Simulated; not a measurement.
# Charge state +1 of H_C in SiC (P6_3mc)

Wanted: the geometry of H_C at charge +1 in SiC (P6_3mc), and the states that it brings. We take a cell of 108 host atoms with 1 C taken out and 1 H put in.

Method: plane-wave PAW DFT, r2SCAN; relaxation and single points of a defect supercell at fixed charge in a uniform background.

### 1. Set-up

The cell holds 108 atoms: 54 Si, 53 C and 1 H. Cell: a = 9.236 Å, b = 9.236 Å, c = 15.108 Å, α = 90.0°, β = 90.0°, γ = 120.0°. It derives from SiC (space group P6_3mc). Nearest the centre at fractional (0.556, 0.444, 0.542): H59 at 0.00 Å, Si89 at 1.89 Å, Si53 at 1.89 Å, Si101 at 1.89 Å, Si51 at 1.89 Å, C23 at 3.08 Å, C47 at 3.08 Å, C11 at 3.08 Å. The cell carries charge +1.

Screening for the image-charge correction: ε∞ = (7.09, 7.09, 7.35), ε0 = (10.43, 10.43, 10.95), computed on the host (DFPT, PBEsol, on the r2SCAN cell), and a cell off the functional's own equilibrium shifts the ionic part.

The cell's shortest repeat is 9.2 Å.

### 2. Relaxing the atoms, r2SCAN

Each atom starts 0.05 Å or so off its site in a random direction: a symmetric start keeps its symmetry, and would miss off-centre moves and Jahn–Teller distortions. Forces are taken at one point at (¼, ¼, ¼). The cell holds 1 electron fewer than the neutral one, with a uniform background that keeps it neutral on the whole.

qp1.relax/input.yaml

```yaml
crystal:
  lattice:
    - [9.23599493, 0.0, 0.0]
    - [-4.61799746, 7.99860624, 0.0]
    - [0.0, 0.0, 15.1078644]
  atoms:
    - { symbol: Si, position: [0.11111111, 0.22222222, 0.8329854] }
    - { symbol: Si, position: [0.22222222, 0.11111111, 0.3329854] }
    - { symbol: Si, position: [0.22222222, 0.11111111, 0.66650102] }
[... 1 atom line left out ...]
    - { symbol: Si, position: [0.0, 0.0, 0.49972248] }
[... 3 atom lines left out ...]
    - { symbol: C, position: [0.11111111, 0.22222222, 0.70799668] }
[... 1 atom line left out ...]
    - { symbol: C, position: [0.22222222, 0.11111111, 0.54152848] }
[... 2 atom lines left out ...]
    - { symbol: Si, position: [0.22222222, 0.44444444, 0.3329854] }
    - { symbol: Si, position: [0.22222222, 0.44444444, 0.66650102] }
[... 1 atom line left out ...]
    - { symbol: Si, position: [0.0, 0.33333333, 0.49972248] }
[... 5 atom lines left out ...]
    - { symbol: C, position: [0.22222222, 0.44444444, 0.54152848] }
[... 5 atom lines left out ...]
    - { symbol: Si, position: [0.0, 0.66666667, 0.49972248] }
[... 2 atom lines left out ...]
    - { symbol: C, position: [0.0, 0.66666667, 0.37436694] }
[... 4 atom lines left out ...]
    - { symbol: Si, position: [0.44444444, 0.22222222, 0.8329854] }
    - { symbol: Si, position: [0.55555556, 0.11111111, 0.3329854] }
    - { symbol: Si, position: [0.55555556, 0.11111111, 0.66650102] }
[... 1 atom line left out ...]
    - { symbol: Si, position: [0.33333333, 0.0, 0.49972248] }
[... 2 atom lines left out ...]
    - { symbol: C, position: [0.33333333, 0.0, 0.37436694] }
    - { symbol: C, position: [0.44444444, 0.22222222, 0.70799668] }
[... 1 atom line left out ...]
    - { symbol: C, position: [0.55555556, 0.11111111, 0.54152848] }
[... 1 atom line left out ...]
    - { symbol: Si, position: [0.44444444, 0.55555556, 0.8329854] }
    - { symbol: Si, position: [0.55555556, 0.44444444, 0.3329854] }
    - { symbol: Si, position: [0.55555556, 0.44444444, 0.66650102] }
[... 1 atom line left out ...]
    - { symbol: Si, position: [0.33333333, 0.33333333, 0.49972248] }
[... 2 atom lines left out ...]
    - { symbol: C, position: [0.33333333, 0.33333333, 0.37436694] }
    - { symbol: C, position: [0.44444444, 0.55555556, 0.70799668] }
[... 1 atom line left out ...]
    - { symbol: H, position: [0.55555556, 0.44444444, 0.54152848] }
[... 2 atom lines left out ...]
    - { symbol: Si, position: [0.55555556, 0.77777778, 0.3329854] }
    - { symbol: Si, position: [0.55555556, 0.77777778, 0.66650102] }
[... 1 atom line left out ...]
    - { symbol: Si, position: [0.33333333, 0.66666667, 0.49972248] }
[... 2 atom lines left out ...]
    - { symbol: C, position: [0.33333333, 0.66666667, 0.37436694] }
[... 2 atom lines left out ...]
    - { symbol: C, position: [0.55555556, 0.77777778, 0.54152848] }
[... 5 atom lines left out ...]
    - { symbol: Si, position: [0.66666667, 0.0, 0.49972248] }
[... 3 atom lines left out ...]
    - { symbol: C, position: [0.77777778, 0.22222222, 0.70799668] }
[... 3 atom lines left out ...]
    - { symbol: Si, position: [0.77777778, 0.55555556, 0.8329854] }
    - { symbol: Si, position: [0.88888889, 0.44444444, 0.3329854] }
    - { symbol: Si, position: [0.88888889, 0.44444444, 0.66650102] }
[... 1 atom line left out ...]
    - { symbol: Si, position: [0.66666667, 0.33333333, 0.49972248] }
[... 2 atom lines left out ...]
    - { symbol: C, position: [0.66666667, 0.33333333, 0.37436694] }
    - { symbol: C, position: [0.77777778, 0.55555556, 0.70799668] }
[... 1 atom line left out ...]
    - { symbol: C, position: [0.88888889, 0.44444444, 0.54152848] }
[... 2 atom lines left out ...]
    - { symbol: Si, position: [0.88888889, 0.77777778, 0.3329854] }
    - { symbol: Si, position: [0.88888889, 0.77777778, 0.66650102] }
[... 1 atom line left out ...]
    - { symbol: Si, position: [0.66666667, 0.66666667, 0.49972248] }
[... 2 atom lines left out ...]
    - { symbol: C, position: [0.66666667, 0.66666667, 0.37436694] }
    - { symbol: C, position: [0.77777778, 0.88888889, 0.70799668] }
[... 1 atom line left out ...]
    - { symbol: C, position: [0.88888889, 0.77777778, 0.54152848] }
    - { symbol: C, position: [0.77777778, 0.88888889, 0.04152848] }
  host:
    repeats: [3, 3, 1]
    atoms:
      - { symbol: Si, position: [0.33333333, 0.66666667, 0.8329854] }
      - { symbol: Si, position: [0.66666667, 0.33333333, 0.3329854] }
      # ... 10 more atoms of the perfect host
total_charge: 1
basis:
  ecutwfc: 500
  xc_grid: 2
hamiltonian:
  xc: r2scan
  pseudopotentials: { kind: paw, paw: { folder: soft_1 } }
kpoints:
  mp_grid: { grid: [1, 1, 1], shift: [0.25, 0.25, 0.25] }
scf:
  occupations: { method: fixed }
  max_iter: 100
output:
  forces: true
  charged_corrections:
    epsilon: [7.09, 7.09, 7.35]
    static_epsilon: [10.43, 10.43, 10.95]
    defect_position: [0.555556, 0.444444, 0.541528]
relax:
  f_tol: 0.02
  max_steps: 80
  random_displacement: { amplitude: 0.05, seed: 4019 }
checkpoint:
  write: "../qp1.relax.run"
  compress: false
  write_wavefunctions: true
  write_every: 100000
```

On the command line:

```sh
$ dft run input.yaml --threads 4 --pin off --max-ram 15073MiB --backend cpu --events-out ev --progress --plain --runs-dir out
```

Numbers of over 12 decimals in the logs are rounded to 6 here.

What it wrote:

```text
[... repeated set-up lines and file paths are left out, and long positions are rounded to six places ...]
Engine: dft, aarch64-unknown-linux-gnu
Pseudopotentials: kind: paw
Pseudopotential: Si, paw, valence charge 4, recommended cutoff 500 eV (meta_gga), soft_1/Si.paw
Pseudopotential: C, paw, valence charge 4, recommended cutoff 500 eV (meta_gga), soft_1/C.paw
Pseudopotential: H, paw, valence charge 1, recommended cutoff 500 eV (meta_gga), soft_1/H.paw
Functional definition: r2SCAN
  parameter k0 = 0.174
  parameter k1 = 0.065
  parameter a1 = 4.9479
  exchange = r2scan_x(k0 = k0, k1 = k1, a1 = a1)
  correlation = r2scan_c
Crystal: 108 atoms, lattice volume = 1116.095 Å³
Basis set: ecut = 500 eV, 28399 PW (Γ), exchange–correlation on 144×144×240 points (8 copies of the dense FFT grid, shifted against one another)
Bands: 322, of which v1, the nominal top of the filled ones, is band 214 counted from 1 (213 counted from 0)
Symmetry: 1 space group operations
k-points: 1
Non-local potential: Si, projectors of the file, l = 0: 2, l = 1: 2, l = 2: 1
Non-local potential: C, projectors of the file, l = 0: 2, l = 1: 2, l = 2: 1
Non-local potential: H, projectors of the file, l = 0: 2, l = 1: 1
PAW form: soft (Blöchl's): semilocal exchange-correlation on the pseudo side does not see the compensation charge
PAW frozen core: Si, regenerated for the run's functional (the file was generated under x = pbe(κ = 0.804, μ = 0.219515), c = pbe(β = 0.066725))
PAW frozen core: C, regenerated for the run's functional (the file was generated under x = pbe(κ = 0.804, μ = 0.219515), c = pbe(β = 0.066725))
PAW one-centre angular grid: Si, 302 points (default); XC on 160 Gauss nodes
PAW one-centre angular grid: C, 302 points (default); XC on 219 of its mesh's 2255 points in the sphere
PAW one-centre angular grid: H, 302 points (default); XC on 160 Gauss nodes
Initial density: superposition of atomic densities (chi_scale 0.1, normalization cell, long waves kept (reshape's long-wave potential 0.13 eV rms))
Initial wavefunctions: pseudopotential atomic-orbital guess
Functional: x = r2scan, c = r2scan; τ floored in thin density (d = 2e-4 eV/Å³)
SCF iter   1: F=—  HF=-47960.646255 eV  |F-HF|=—  |Δ(HF+E_count)|=         —  Δρ=1.33e-1  dr2=2.45e2  dr2_τ=2.72e1  ethr=3.10e-3  ⟨swp⟩=5.0  Hψ=1104  notcnv=0  defer=106
preconditioner: auto → Resta (q_TF=auto, 2.325 Å⁻¹)  ε∞=3.9  [insulator: Δε(μ)=0.361 eV  Ē_g=13.597 eV  n_scr=244 (ndim 8)  ℏωp=23.0 eV  f_vac=0.000  ε∞_Penn≈3.9]
SCF iter   2: F=—  HF=-47899.432837 eV  |F-HF|=—  |Δ(HF+E_count)|=    6.12e1  Δρ=4.85e-2  dr2=2.44e1  dr2_τ=2.85e0  ethr=3.10e-3  ⟨swp⟩=4.0  Hψ=673  notcnv=0  defer=106
SCF iter   3: F=—  HF=-47901.106219 eV  |F-HF|=—  |Δ(HF+E_count)|=    1.67e0  Δρ=1.86e-2  dr2=2.55e0  dr2_τ=8.51e-2  ethr=3.10e-3  ⟨swp⟩=2.0  Hψ=494  notcnv=0  defer=106
SCF iter   4: F=—  HF=-47901.635232 eV  |F-HF|=—  |Δ(HF+E_count)|=   5.29e-1  Δρ=2.11e-3  dr2=6.37e-2  dr2_τ=3.86e-3  ethr=5.96e-4  ⟨swp⟩=2.0  Hψ=384  notcnv=0  defer=106
SCF iter   5: F=—  HF=-47901.638169 eV  |F-HF|=—  |Δ(HF+E_count)|=   2.94e-3  Δρ=9.59e-4  dr2=1.91e-2  dr2_τ=6.45e-4  ethr=1.49e-5  ⟨swp⟩=3.0  Hψ=427  notcnv=0  defer=106
SCF iter   6: F=—  HF=-47901.636984 eV  |F-HF|=—  |Δ(HF+E_count)|=   1.18e-3  Δρ=2.62e-4  dr2=8.90e-4  dr2_τ=4.97e-5  ethr=4.46e-6  ⟨swp⟩=3.0  Hψ=386  notcnv=0  defer=106
SCF iter   7: F=—  HF=-47901.636624 eV  |F-HF|=—  |Δ(HF+E_count)|=   3.60e-4  Δρ=8.73e-5  dr2=8.96e-5  dr2_τ=6.15e-6  ethr=2.08e-7  ⟨swp⟩=3.0  Hψ=536  notcnv=0  defer=106
SCF iter   8: F=-47901.636638 eV  HF=-47901.636641 eV  |F-HF|=2.21e-6  |Δ(HF+E_count)|=   1.65e-5  Δρ=2.49e-5  dr2=8.02e-6  dr2_τ=4.84e-7  ethr=2.34e-9  ⟨swp⟩=5.0  Hψ=984  notcnv=0
SCF 1 converged in 8 iterations: F = -47901.636638 eV  dr2 = 8.02e-6
  greatest PAW one-centre occupation: 0.671 electrons in one spin orbital (limit 2), on the C atom at site 10 (counted from 0), in its partial waves of l = 0
relax step   1: F+E_penalty+E_count = -47901.63663842 eV  Δ(F+E_penalty+E_count) = +0.000e0 eV  max|allowed force component| = 2.177e0 eV/Å  Δτ_max = 0.0000 Å  (8 SCF iters, dr2 threshold 1.00e-5 eV, accepted)
[... the SCF cycles and remarks between the steps are left out from here to the last step ...]
relax step   2: F+E_penalty+E_count = -47904.44952491 eV  Δ(F+E_penalty+E_count) = -2.813e0 eV  max|allowed force component| = 1.267e0 eV/Å  Δτ_max = 0.1436 Å  (6 SCF iters, dr2 threshold 1.00e-4 eV, accepted)
relax step   3: F+E_penalty+E_count = -47905.42423252 eV  Δ(F+E_penalty+E_count) = -9.747e-1 eV  max|allowed force component| = 3.463e-1 eV/Å  Δτ_max = 0.0923 Å  (6 SCF iters, dr2 threshold 1.00e-4 eV, accepted)
relax step   4: F+E_penalty+E_count = -47905.52960386 eV  Δ(F+E_penalty+E_count) = -1.054e-1 eV  max|allowed force component| = 3.729e-1 eV/Å  Δτ_max = 0.0977 Å  (5 SCF iters, dr2 threshold 8.95e-6 eV, accepted)
relax step   5: F+E_penalty+E_count = -47905.59879248 eV  Δ(F+E_penalty+E_count) = -6.919e-2 eV  max|allowed force component| = 5.062e-1 eV/Å  Δτ_max = 0.0898 Å  (5 SCF iters, dr2 threshold 1.04e-5 eV, accepted)
relax step   6: F+E_penalty+E_count = -47905.79125615 eV  Δ(F+E_penalty+E_count) = -1.925e-1 eV  max|allowed force component| = 7.159e-1 eV/Å  Δτ_max = 0.1960 Å  (5 SCF iters, dr2 threshold 1.00e-4 eV, accepted)
relax step   7: F+E_penalty+E_count = -47906.05372454 eV  Δ(F+E_penalty+E_count) = -2.625e-1 eV  max|allowed force component| = 1.007e0 eV/Å  Δτ_max = 0.1945 Å  (4 SCF iters, dr2 threshold 1.00e-4 eV, accepted)
relax step   8: F+E_penalty+E_count = -47906.38025055 eV  Δ(F+E_penalty+E_count) = -3.265e-1 eV  max|allowed force component| = 4.792e-1 eV/Å  Δτ_max = 0.1950 Å  (5 SCF iters, dr2 threshold 1.00e-4 eV, accepted)
relax step   9: F+E_penalty+E_count = -47906.49400081 eV  Δ(F+E_penalty+E_count) = -1.138e-1 eV  max|allowed force component| = 2.745e-1 eV/Å  Δτ_max = 0.1949 Å  (5 SCF iters, dr2 threshold 5.21e-5 eV, accepted)
relax step  10: F+E_penalty+E_count = -47906.51583725 eV  Δ(F+E_penalty+E_count) = -2.184e-2 eV  max|allowed force component| = 1.804e-1 eV/Å  Δτ_max = 0.0665 Å  (5 SCF iters, dr2 threshold 1.71e-5 eV, accepted)
relax step  11: F+E_penalty+E_count = -47906.52214897 eV  Δ(F+E_penalty+E_count) = -6.312e-3 eV  max|allowed force component| = 5.960e-2 eV/Å  Δτ_max = 0.0222 Å  (4 SCF iters, dr2 threshold 1.07e-5 eV, accepted)
relax step  12: F+E_penalty+E_count = -47906.49145151 eV  Δ(F+E_penalty+E_count) = +3.070e-2 eV  max|allowed force component| = 3.649e-1 eV/Å  Δτ_max = 0.0896 Å  (7 SCF iters, rejected (line search))
relax step  13: F+E_penalty+E_count = -47906.52414595 eV  Δ(F+E_penalty+E_count) = -1.997e-3 eV  max|allowed force component| = 2.707e-2 eV/Å  Δτ_max = 0.0251 Å  (7 SCF iters, accepted)
SCF iter   1: F=—  HF=-47906.524751 eV  |F-HF|=—  |Δ(HF+E_count)|=         —  Δρ=1.17e-4  dr2=1.61e-4  dr2_τ=8.52e-5  ethr=2.44e-7  ⟨swp⟩=5.0  Hψ=613  notcnv=0  defer=106
SCF iter   2: F=—  HF=-47906.524747 eV  |F-HF|=—  |Δ(HF+E_count)|=   3.82e-6  Δρ=6.11e-5  dr2=3.56e-5  dr2_τ=3.41e-7  ethr=3.76e-8  ⟨swp⟩=2.0  Hψ=491  notcnv=0  defer=103
SCF iter   3: F=—  HF=-47906.524293 eV  |F-HF|=—  |Δ(HF+E_count)|=   4.53e-4  Δρ=1.03e-5  dr2=8.00e-7  dr2_τ=8.72e-8  ethr=8.32e-9  ⟨swp⟩=2.0  Hψ=382  notcnv=0  defer=101
SCF iter   4: F=-47906.524294 eV  HF=-47906.524294 eV  |F-HF|=1.55e-8  |Δ(HF+E_count)|=   2.12e-7  Δρ=2.52e-6  dr2=5.26e-8  dr2_τ=3.94e-9  ethr=2.34e-11  ⟨swp⟩=5.0  Hψ=1129  notcnv=0
SCF 14 converged in 4 iterations: F = -47906.524294 eV  dr2 = 5.26e-8
relax step  14: F+E_penalty+E_count = -47906.52429369 eV  Δ(F+E_penalty+E_count) = -1.477e-4 eV  max|allowed force component| = 1.425e-2 eV/Å  Δτ_max = 0.0019 Å  (4 SCF iters, accepted)
NSCF: frozen V_eff on 1 k-points
the band table was solved once a step of the walk had ended and its energy, with any forces and stress, was formed, with the checks that follow a solve (1693 applications of the Hamiltonian). They found nothing against the state; [...]
iter 1 solved again at ethr=1.23e-11 eV; its pass at ethr=3.10e-3 eV (dr2=5.27e-8 eV) is discarded
SCF iter   1: F=—  HF=-47906.524294 eV  |F-HF|=—  |Δ(HF+E_count)|=         —  Δρ=2.52e-6  dr2=5.26e-8  dr2_τ=3.94e-9  ethr=1.23e-11  ⟨swp⟩=1.0  Hψ=896  notcnv=0
SCF iter   2: F=-47906.524294 eV  HF=-47906.524294 eV  |F-HF|=1.01e-8  |Δ(HF+E_count)|=   1.49e-8  Δρ=1.50e-6  dr2=1.71e-8  dr2_τ=4.61e-10  ethr=1.23e-11  ⟨swp⟩=3.0  Hψ=742  notcnv=0
SCF 15 converged in 2 iterations: F = -47906.524294 eV  dr2 = 1.71e-8
NSCF: frozen V_eff on 1 k-points
the band table was solved once a step of the walk had ended and its energy, with any forces and stress, was formed, with the checks that follow a solve (1043 applications of the Hamiltonian). They found nothing against the state; [...]
SCF converged after 2 iterations
Free energy (F): -47906.524294 eV
Harris-Foulkes:  -47906.524294 eV  (|F-HF|=1.01e-8)
Internal energy: -47906.524294 eV  (E = F + TS)
E sigma→0 (E₀):  -47906.524294 eV
Fermi energy:    9.492597 eV
--- Per-component energies (eV) ---
  E_band       = 1329.351982
  E_kinetic    = 7114.078035
  E_local      = -5191.491729  (includes V_loc(G=0)·N_el)
  E_nonlocal   = 2354.680833
  E_hartree    = 1774.616573
  E_xc         = -5427.675819
  E_vxc        = -6293.180920  (∫ρ·V_xc dr)
  E_paw        = -33372.093050  (= ΣΔE_a)
  E_vpaw       = -496.438710  (= ΣTr[D̂ρ^β])
  E_aug_tail   = 0.000716  (compensation charges beyond the density's cutoff)
  E_vtau       = 292.470705  (kinetic-family band-sum trace: ∫τ·v_τ [+ j·A + Jᵃ·Aᵃ] dr)
  E_ewald      = -15153.199450
  E_core_change = -5.440403  (= ΣΔE_core)
  E_smearing   = -0.000000  (= −TS)
  E_closure    = 0.000000  (closes the sum)
  E_deformation_potential = 17.999422  (in the stress; not in F)
  Σ components = -47906.524294   (vs F -47906.524294, Δ=0.00e0)
--- Forces (eV/Å), atoms counted from 1 ---
  atom   1  Si    -0.00088681    -0.00194099     0.00009285
  atom   2  Si     0.00045656    -0.00039889    -0.00065221
  [... 8 atoms left out ...]
  atom  11  C     -0.00383427    -0.00504379     0.00023017
  [... 11 atoms left out ...]
  atom  23  C     -0.00743277    -0.00067128    -0.00051318
  [... 23 atoms left out ...]
  atom  47  C      0.00139047    -0.00059210     0.00058337
  [... 3 atoms left out ...]
  atom  51  Si     0.00273251     0.00370384     0.01406891
  [... 1 atom left out ...]
  atom  53  Si     0.00648508    -0.00111385     0.00308330
  [... 5 atoms left out ...]
  atom  59  H     -0.00248735    -0.00067809    -0.00453584
  [... 11 atoms left out ...]
  atom  71  C     -0.00059345    -0.00078310     0.00271694
  [... 17 atoms left out ...]
  atom  89  Si     0.00002736    -0.00291901    -0.00002578
  [... 11 atoms left out ...]
  atom 101  Si     0.00281395     0.00951747    -0.00112248
  [... 5 atoms left out ...]
  atom 107  C      0.00078840     0.00158950     0.00205787
  [... 1 atom left out ...]
  max |Σ_I F_I| component: 1.89e-2 eV/Å
--- Charged-cell corrections in eV (Makov–Payne, q = +1.000 e, ε = [10.430, 10.430, 10.950]) ---
  F (periodic)     = -47906.524294  (uncorrected; the corrections below are reported, never added to it)
  E_corr1          = +0.166523  (monopole, q²α_M/2ε̄L, of the cell on which ε is isotropic)
  F Makov-Payne    = -47906.357771  (F + E_corr1; no measured alignment; for a localised charge, not one spread in a band: unchecked)
  no potential alignment in this run, which stands beside a crystal: run the host's input off dft write-host-input, and read the two finished runs by dft place-levels (neither reads a slab, a wire or a sheet, whose cell leaves a vacuum)
--- Band table (eV) ---
  k-point 0: bands = ["-6.4867", "-6.2117", "-5.9964", "-5.9761", [... 314 left out ...] "18.0313", "18.0660", "18.0778", "18.0866"]
--- Relaxed structure (14 steps of the walk, 13 accepted, 0 SCFs on fresh bases) ---
  F+E_penalty+E_count = -47906.52429369 eV   max|allowed force component| = 1.425e-2 eV/Å
  atoms:
    - { symbol: Si, position: [0.111357, 0.221404, 0.832941] }
    - { symbol: Si, position: [0.224481, 0.111844, 0.332911] }
    [... 8 atoms left out ...]
    - { symbol: C, position: [0.215424, 0.104277, 0.541879] }
    [... 11 atoms left out ...]
    - { symbol: C, position: [0.218117, 0.445504, 0.541860] }
    [... 23 atoms left out ...]
    - { symbol: C, position: [0.557732, 0.122014, 0.540775] }
    [... 3 atoms left out ...]
    - { symbol: Si, position: [0.547111, 0.439062, 0.675189] }
    [... 1 atom left out ...]
    - { symbol: Si, position: [0.307602, 0.319755, 0.501742] }
    [... 5 atoms left out ...]
    - { symbol: H, position: [0.449216, 0.383696, 0.573883] }
    [... 11 atoms left out ...]
    - { symbol: C, position: [0.558215, 0.771665, 0.540753] }
    [... 17 atoms left out ...]
    - { symbol: Si, position: [0.680609, 0.350779, 0.495790] }
    [... 11 atoms left out ...]
    - { symbol: Si, position: [0.679346, 0.663364, 0.495928] }
    [... 5 atoms left out ...]
    - { symbol: C, position: [0.895114, 0.779722, 0.540789] }
    [... 1 atom left out ...]
```

Wall time 5.2 min (4 threads of Arm Neoverse V2, shared host); peak memory 3 GiB.

Step by step:

| step | energy less that of the first step (eV) | largest force component (eV/Å) |
| --- | --- | --- |
| 1 | 0.0000 | 2.1767 |
| 2 | -2.8129 | 1.2674 |
| 3 | -3.7876 | 0.3463 |
| 4 | -3.8930 | 0.3729 |
| 5 | -3.9622 | 0.5062 |
| 6 | -4.1546 | 0.7159 |
| 7 | -4.4171 | 1.0065 |
| 8 | -4.7436 | 0.4792 |
| 9 | -4.8574 | 0.2745 |
| 10 | -4.8792 | 0.1804 |
| 11 | -4.8855 | 0.0596 |
| 12 | -4.8548 | 0.3649 |
| 13 | -4.8875 | 0.0271 |
| 14 | -4.8877 | 0.0142 |

Relaxation step 12 was tried and not accepted.

The atoms that moved most (Å, from the sites as typed, ahead of the random displacement, the mean shift of all atoms taken out):

| atom | dx | dy | dz | length |
| --- | --- | --- | --- | --- |
| H59 | -0.705 | -0.485 | 0.492 | 0.987 |
| Si53 | -0.178 | -0.107 | 0.034 | 0.210 |
| Si89 | 0.045 | 0.141 | -0.056 | 0.158 |
| Si51 | -0.056 | -0.042 | 0.134 | 0.151 |
| Si101 | 0.129 | -0.025 | -0.054 | 0.143 |
| C47 | -0.033 | 0.089 | -0.008 | 0.095 |
| C71 | 0.050 | -0.048 | -0.009 | 0.069 |
| C56 | 0.027 | 0.022 | 0.059 | 0.069 |

The largest force component ends at 0.0142 eV/Å, within the tolerance of 0.02 eV/Å. The energy fell by 4.89 eV, counted from the randomly displaced start.

Neighbours of H59 at the end:

| atom | distance (Å) |
| --- | --- |
| Si53 | 1.573 |
| Si51 | 1.720 |
| C11 | 2.446 |
| C23 | 2.517 |
| C45 | 2.525 |
| Si89 | 2.589 |
| C57 | 2.592 |
| Si101 | 2.662 |

(Continued in part 2 of 2.)

[Logs are printed without paths, hosts, clocks, repeated set-up lines and the standing remarks that a program may print on its own settings, such as how far it seeks lower states.]

[Hosts, paths, dates, database ids (printed as entryN), source tags and the programs' standing remarks are cut or masked in the printed files.]

[A defect's name tells the site on which it was built; relaxed atoms can leave that site.]

[For some hosts the program warned that the k-mesh of the response run may be too coarse for force constants and the static dielectric constant; such warnings are not shown here.]
